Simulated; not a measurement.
# SiC (P6_3mc): Bi_C, q = 0, part 2 of 2

Wanted: the geometry of Bi_C at charge 0 in SiC (P6_3mc), and the states that it brings. We take a cell of 108 host atoms with 1 C taken out and 1 Bi put in.

Plane-wave PAW DFT, r2SCAN; relaxation and single points of a defect supercell.

So far: Starting point; Relaxation, r2SCAN.

## Step 3: Single point on the relaxed structure

Level of this step: plane-wave PAW DFT, r2SCAN; single point of a neutral defect supercell on the structure relaxed with r2SCAN; PAW set soft_1.

The relaxed structure is kept and the sampling changed to a 2×2×2 shifted mesh. This run also reports how far each state near the gap is spread, and the spin density at the nuclei.

The sampling is now a 2×2×2 shifted mesh.

The input, q0_M1.point/input.yaml:

```yaml
crystal:
  checkpoint: "../q0_M1.relax.run"
  host: checkpoint
basis:
  ecutwfc: 500
  xc_grid: 2
hamiltonian:
  xc: r2scan
  pseudopotentials: { kind: paw, paw: { folder: soft_1 } }
kpoints:
  mp_grid: { grid: [2, 2, 2], shift: [0.5, 0.5, 0.5] }
magnetization:
  spin_polarized: true
  initial_magnetization: 1
  spin_locking: { lock_magnetization: hard }
scf:
  occupations: { method: fermi_dirac, width: 0.01 }
  max_iter: 80
output:
  forces: true
  eigenvalues: true
  charged_corrections:
    epsilon: [7.09, 7.09, 7.35]
    static_epsilon: [10.43, 10.43, 10.95]
    defect_position: [0.555556, 0.444444, 0.541528]
  eigenstates: { localisation: true }
  populations: true
  efg: {}
checkpoint:
  read: "../q0_M1.relax.run"
  write: "../q0_M1.point.run"
  compress: false
  write_wavefunctions: false
  write_every: 100000
```

Launch:

```sh
$ dft run input.yaml --threads 8 --pin off --max-ram 15073MiB --backend cpu --events-out ev --progress --plain --runs-dir out
```

Numbers of over 12 decimals in the logs are rounded to 6 here.

The program printed:

```text
[...]
crystal.checkpoint: the structure is that of <dir>, a `relax` run, at its step 10: its result, under r2scan at a charge of 0 e; 108 atoms read, 0 with a starting moment; crystal.structure_sha256 for this input is
Bi: output.efg is read without spin–orbit coupling, which moves field gradients at and beside such atoms by some per cent and up to a factor of two; PAW files take it under magnetization.noncollinear and magnetization.spin_orbit
[...]
Crystal: 108 atoms, lattice volume = 1116.095 Å³
Basis set: ecut = 500 eV, 28399 PW (Γ), exchange–correlation on 144×144×240 points (8 copies of the dense FFT grid, shifted against one another)
Bands: 330, of which v1, the nominal top of the filled ones, is band 222 counted from 1 (221 counted from 0)
Symmetry: 1 space group operations
[...]
k-points: 4 of 8 (time reversal used)
[...]
Stability of the state it starts from, as read at its close in the collinear treatment: not read, because the mixer in use, unlike msr1, does not test its closes by its own steps (another_mixer); its run was given moments
Starting moments: Σ|m| = 1 μB on 108 of 108 sites; this step starts from the density that it was given
[...]
SCF iter  12: F=-60282.980917 eV  HF=-60282.980917 eV  |F-HF|=1.37e-9  |Δ(HF+E_count)|=   5.02e-9  Δρ=4.57e-7 (↑4.57e-7 ↓4.05e-7)  dr2=6.60e-9  dr2_τ=2.19e-11  dr2_m=1.48e-10  M=1.000 μB ∫|m|=1.160 μB  ethr=3.49e-12  ⟨swp⟩=3.0  Hψ=5738  notcnv=0
SCF 1 converged in 12 iterations: F = -60282.980917 eV  dr2 = 6.60e-9
[...]
this state was not tested for a lower state beside it, because the mixer in use, unlike msr1, does not test its closes by its own steps (another_mixer; see scf.mixing.algorithm and scf.lower_state_search)
SCF converged after 12 iterations
Magnetization: 1.0000 μB (222.0000 up, 221.0000 down)
Absolute magnetization: 1.1635 μB (∫|ρ↑−ρ↓|, with the PAW one-centre terms)
[...]
Per-site moments (μB) at R_I (Å): [(0.00141037, 0.776096), (0.00136458, 0.768977), (0.00417569, 0.775069), [... 105 left out ...]
Free energy (F): -60282.980917 eV
[...]
Internal energy: -60282.980917 eV  (E = F + TS)
E sigma→0 (E₀):  -60282.980917 eV
Entropy (-TS):   -0.000000 eV (-0.000 meV/atom)
Fermi energy:    12.109408 (↑ 12.159339, ↓ 11.382135) eV
[...]
--- Forces (eV/Å), atoms counted from 1 ---
  atom   1  Si    -0.00052977    -0.00076692     0.02198658
  atom   2  Si    -0.01912406     0.01049278     0.03964962
  [... 8 atoms left out ...]
  atom  11  C     -0.16493122    -0.11094897    -0.09672899
  [... 35 atoms left out ...]
  atom  47  C     -0.00603134     0.06388525    -0.00060547
  [... 3 atoms left out ...]
  atom  51  Si     0.01820794    -0.01297869     0.01160280
  [... 1 atom left out ...]
  atom  53  Si     0.15240179     0.22953741     0.03310429
  [... 5 atoms left out ...]
  atom  59  Bi     0.02526546    -0.01891119     0.02399324
  [... 11 atoms left out ...]
  atom  71  C     -0.08787491     0.02517324    -0.05736640
  [... 17 atoms left out ...]
  atom  89  Si     0.15311934    -0.07790075     0.03100737
  [... 5 atoms left out ...]
  atom  95  C     -0.05701298    -0.00810895    -0.00231385
  [... 5 atoms left out ...]
  atom 101  Si    -0.13090917    -0.24540054     0.02564710
  [... 5 atoms left out ...]
  atom 107  C      0.00463800     0.19226941    -0.10417304
  [... 1 atom left out ...]
  max |Σ_I F_I| component: 3.48e-2 eV/Å
--- PAW observables at the nuclei: V_zz in 10²¹ V/m², potentials from the cell's mean, atoms counted from 1 ---
  [... 20 lines on atoms farther from the defect left out ...]
  atom  11  C  V_zz =    -1.361062   η = 0.7981   by run symmetry: allowed
            electrostatic potential = -419.031812 V   contact ρ = 865.647112 e/Å³   contact ρ_s (e/Å³): all electrons +0.155586, valence +0.143933
  [... 70 lines on atoms farther from the defect left out ...]
  atom  47  C  V_zz =    -1.205932   η = 0.7049   by run symmetry: allowed
[...]
atom  51  Si V_zz =    +2.071723   η = 0.0049   by run symmetry: allowed
[...]
atom  53  Si V_zz =    +1.276011   η = 0.2346   by run symmetry: allowed
[...]
atom  59  Bi V_zz =    -1.501691   η = 0.5756   by run symmetry: allowed
[...]
atom  71  C  V_zz =    -1.293102   η = 0.7342   by run symmetry: allowed
[...]
atom  89  Si V_zz =    +0.958316   η = 0.0147   by run symmetry: allowed
[...]
atom  95  C  V_zz =    -1.206556   η = 0.6946   by run symmetry: allowed
[...]
atom 101  Si V_zz =    +1.273303   η = 0.2434   by run symmetry: allowed
[...]
atom 107  C  V_zz =    -1.362972   η = 0.8010   by run symmetry: allowed
[...]
--- Band table (eV; the first three rows and the last of 8) ---
[...]
[... further k-points left out ...]
--- Löwdin populations: 108 sites ---
  site symbol       q [e]    m [muB]
     0     Si      2.9336     0.0071
     1     Si      2.9318     0.0033
  [... 8 atoms left out ...]
    10      C      4.9776     0.0055
  [... 35 atoms left out ...]
    46      C      4.9780     0.0064
  [... 3 atoms left out ...]
    50     Si      3.1760     0.0958
  [... 1 atom left out ...]
    52     Si      3.1956     0.0699
  [... 5 atoms left out ...]
    58     Bi     14.7062     0.0011
  [... 11 atoms left out ...]
    70      C      4.9767     0.0070
  [... 17 atoms left out ...]
    88     Si      3.1977     0.0517
  [... 5 atoms left out ...]
    94      C      4.9778     0.0063
  [... 5 atoms left out ...]
   100     Si      3.1958     0.0707
  [... 5 atoms left out ...]
   106      C      4.9776     0.0054
  [... 1 atom left out ...]
  spilling = 0.010443 (of n_electrons = 443.000000)
```

Elapsed: 4.2 min, on 8 threads of Arm Neoverse V2, shared host; peak memory 11 GiB; 33 min of CPU time.

Under r2SCAN at a 2×2×2 shifted mesh the largest force component on this structure is 0.26 eV/Å, so it isn't at rest in these settings.

From eigenstates.tsv, first k-point; energies on the run's zero. The participation number counts the atoms that a state is spread over, of 108; bands count from 0.

```csv
spin,band,energy (eV),occupation,participation,largest share on,share
down,215,9.124,1.00,69.5,C19,0.03
down,216,9.223,1.00,63.4,C43,0.04
down,217,9.326,1.00,72.6,C31,0.03
down,218,9.675,1.00,18.7,Bi59,0.17
down,219,9.961,1.00,15.5,Bi59,0.19
down,220,10.198,1.00,12.3,Bi59,0.21
down,221,12.289,0.00,61.7,Si51,0.05
down,222,12.558,0.00,81.1,Si88,0.02
down,223,12.709,0.00,72.4,Si76,0.03
down,224,12.919,0.00,82.2,Si75,0.03
down,225,13.089,0.00,101.7,Si75,0.02
up,216,9.215,1.00,63.2,C43,0.04
up,217,9.317,1.00,72.4,C31,0.03
up,218,9.654,1.00,19.6,Bi59,0.16
up,219,9.944,1.00,16.1,Bi59,0.18
up,220,10.177,1.00,12.6,Bi59,0.20
up,221,11.996,1.00,48.8,Si51,0.06
up,222,12.540,0.00,87.9,Si88,0.02
up,223,12.672,0.00,67.3,Si76,0.03
up,224,12.857,0.00,89.4,Si75,0.02
up,225,13.029,0.00,92.9,Si101,0.03
up,226,13.283,0.00,37.2,Si51,0.10
```

Under r2SCAN at the first k-point of a 2×2×2 shifted mesh, the highest filled state is spin up, spread over 49 of 108 atoms, and the lowest empty one, 0.29 eV above it, is spin down, spread over 62 of 108 atoms.

Valence electrons by atom (Löwdin), nearest atoms first, with the excess over far atoms of the same element, which can also hold differences between inequivalent host sites (the log counts sites from 0):

```
 atom  distance from the centre (Å)  electrons  excess
 Bi59                          0.07     14.706       -
 Si89                          2.29      3.198   0.259
Si101                          2.35      3.196   0.257
 Si53                          2.35      3.196   0.256
 Si51                          2.41      3.176   0.237
  C95                          3.13      4.978  -0.005
  C47                          3.13      4.978  -0.005
 C107                          3.14      4.978  -0.005
```

The atoms' spheres hold 0.23 of the 1 μB, none over 0.02 μB.

Contact couplings A = (2/3) μ0 ge μB gN μN ρs / (2S h), for each element's most abundant magnetic isotope:

| atom | isotope | distance from the centre (Å) | contact spin density (e/Å³) | A (MHz) |
| --- | --- | --- | --- | --- |
| Bi59 | 209Bi | 0.07 | 17.1 | 1849.3 |
| Si51 | 29Si | 2.41 | 0.358 | -47.1 |
| Si50 | 29Si | 3.16 | 0.295 | -38.8 |
| C105 | 13C | 4.35 | 0.195 | 32.6 |
| C9 | 13C | 4.35 | 0.194 | 32.4 |
| C71 | 13C | 3.14 | 0.194 | 32.4 |
| C23 | 13C | 3.15 | 0.192 | 31.9 |
| C81 | 13C | 4.36 | 0.167 | 27.8 |
| Si101 | 29Si | 2.35 | 0.209 | -27.5 |
| Si53 | 29Si | 2.35 | 0.206 | -27.2 |

From the caveats of place-levels on the r2SCAN run of this state at a 2×2×2 shifted mesh, each cut to its opening words:

- charge 0 (1 μB): its sublattices stand up to 0.0489 Å off the host's, which by the two runs' forces adds about +0.01 eV to its energy against the host's, and moves the band [...]
- charge 0 (1 μB): flagged: stability check not made

## Step 4: Outcome

```yaml
charge: 0
total_moment: 1.00 μB, locked in the input
energy_gained_in_the_first_finished_relaxation_of_this_state_as_set_up: 23.19 eV, from the randomly displaced start
largest_displacement_from_the_ideal_sites: 0.52 Å
neighbours_of_bi59: Si 2.34, Si 2.35, Si 2.35, Si 2.36, C 3.11, C 3.11, C 3.13, C 3.14, C 3.14, C 3.17, C 3.17, C 3.17, C 3.17 Å
move_of_bi59_off_its_site: 0.07 Å
highest_filled_state_at_the_first_k_point: spin up, spread over 49 of 108 atoms
lowest_empty_state_at_the_first_k_point: 0.29 eV above it, spin down, spread over 62 of 108 atoms
```

In words: At charge 0 the cell relaxes by 23.19 eV from its start (a figure that depends in part on that start) in its first finished relaxation; after the last one (r2SCAN) atoms stand up to 0.52 Å from the ideal sites; at the first k-point the highest filled state is spread over 49 of 108 atoms and the lowest empty one lies 0.29 eV above it. place-levels (r2SCAN) holds charge 0 at 1 μB, and puts (+1/0) at 2.21 eV and (0/−1) at 2.50 eV (with band filling) above the valence top, with a gap of 2.37 eV. The energy fell by 23.186 eV from the randomly displaced start; against the sites as typed, Si51 ends farthest off, by 0.52 Å, once the mean shift is taken out. Limits: r2SCAN makes the gap too small and tends to spread out bound carriers; spin–orbit coupling, which can matter with heavy atoms, is left out; force components of up to 0.26 eV/Å remain in a run at the final settings.

[Logs are printed without paths, hosts, clocks, repeated set-up lines and the standing remarks that a program may print on its own settings, such as how far it seeks lower states.]

[Hosts, paths, dates, database ids (printed as entryN), source tags and the programs' standing remarks are cut or masked in the printed files.]

[A defect's name tells the site on which it was built; relaxed atoms can leave that site.]

[For some hosts the program warned that the k-mesh of the response run may be too coarse for force constants and the static dielectric constant; such warnings are not shown here.]
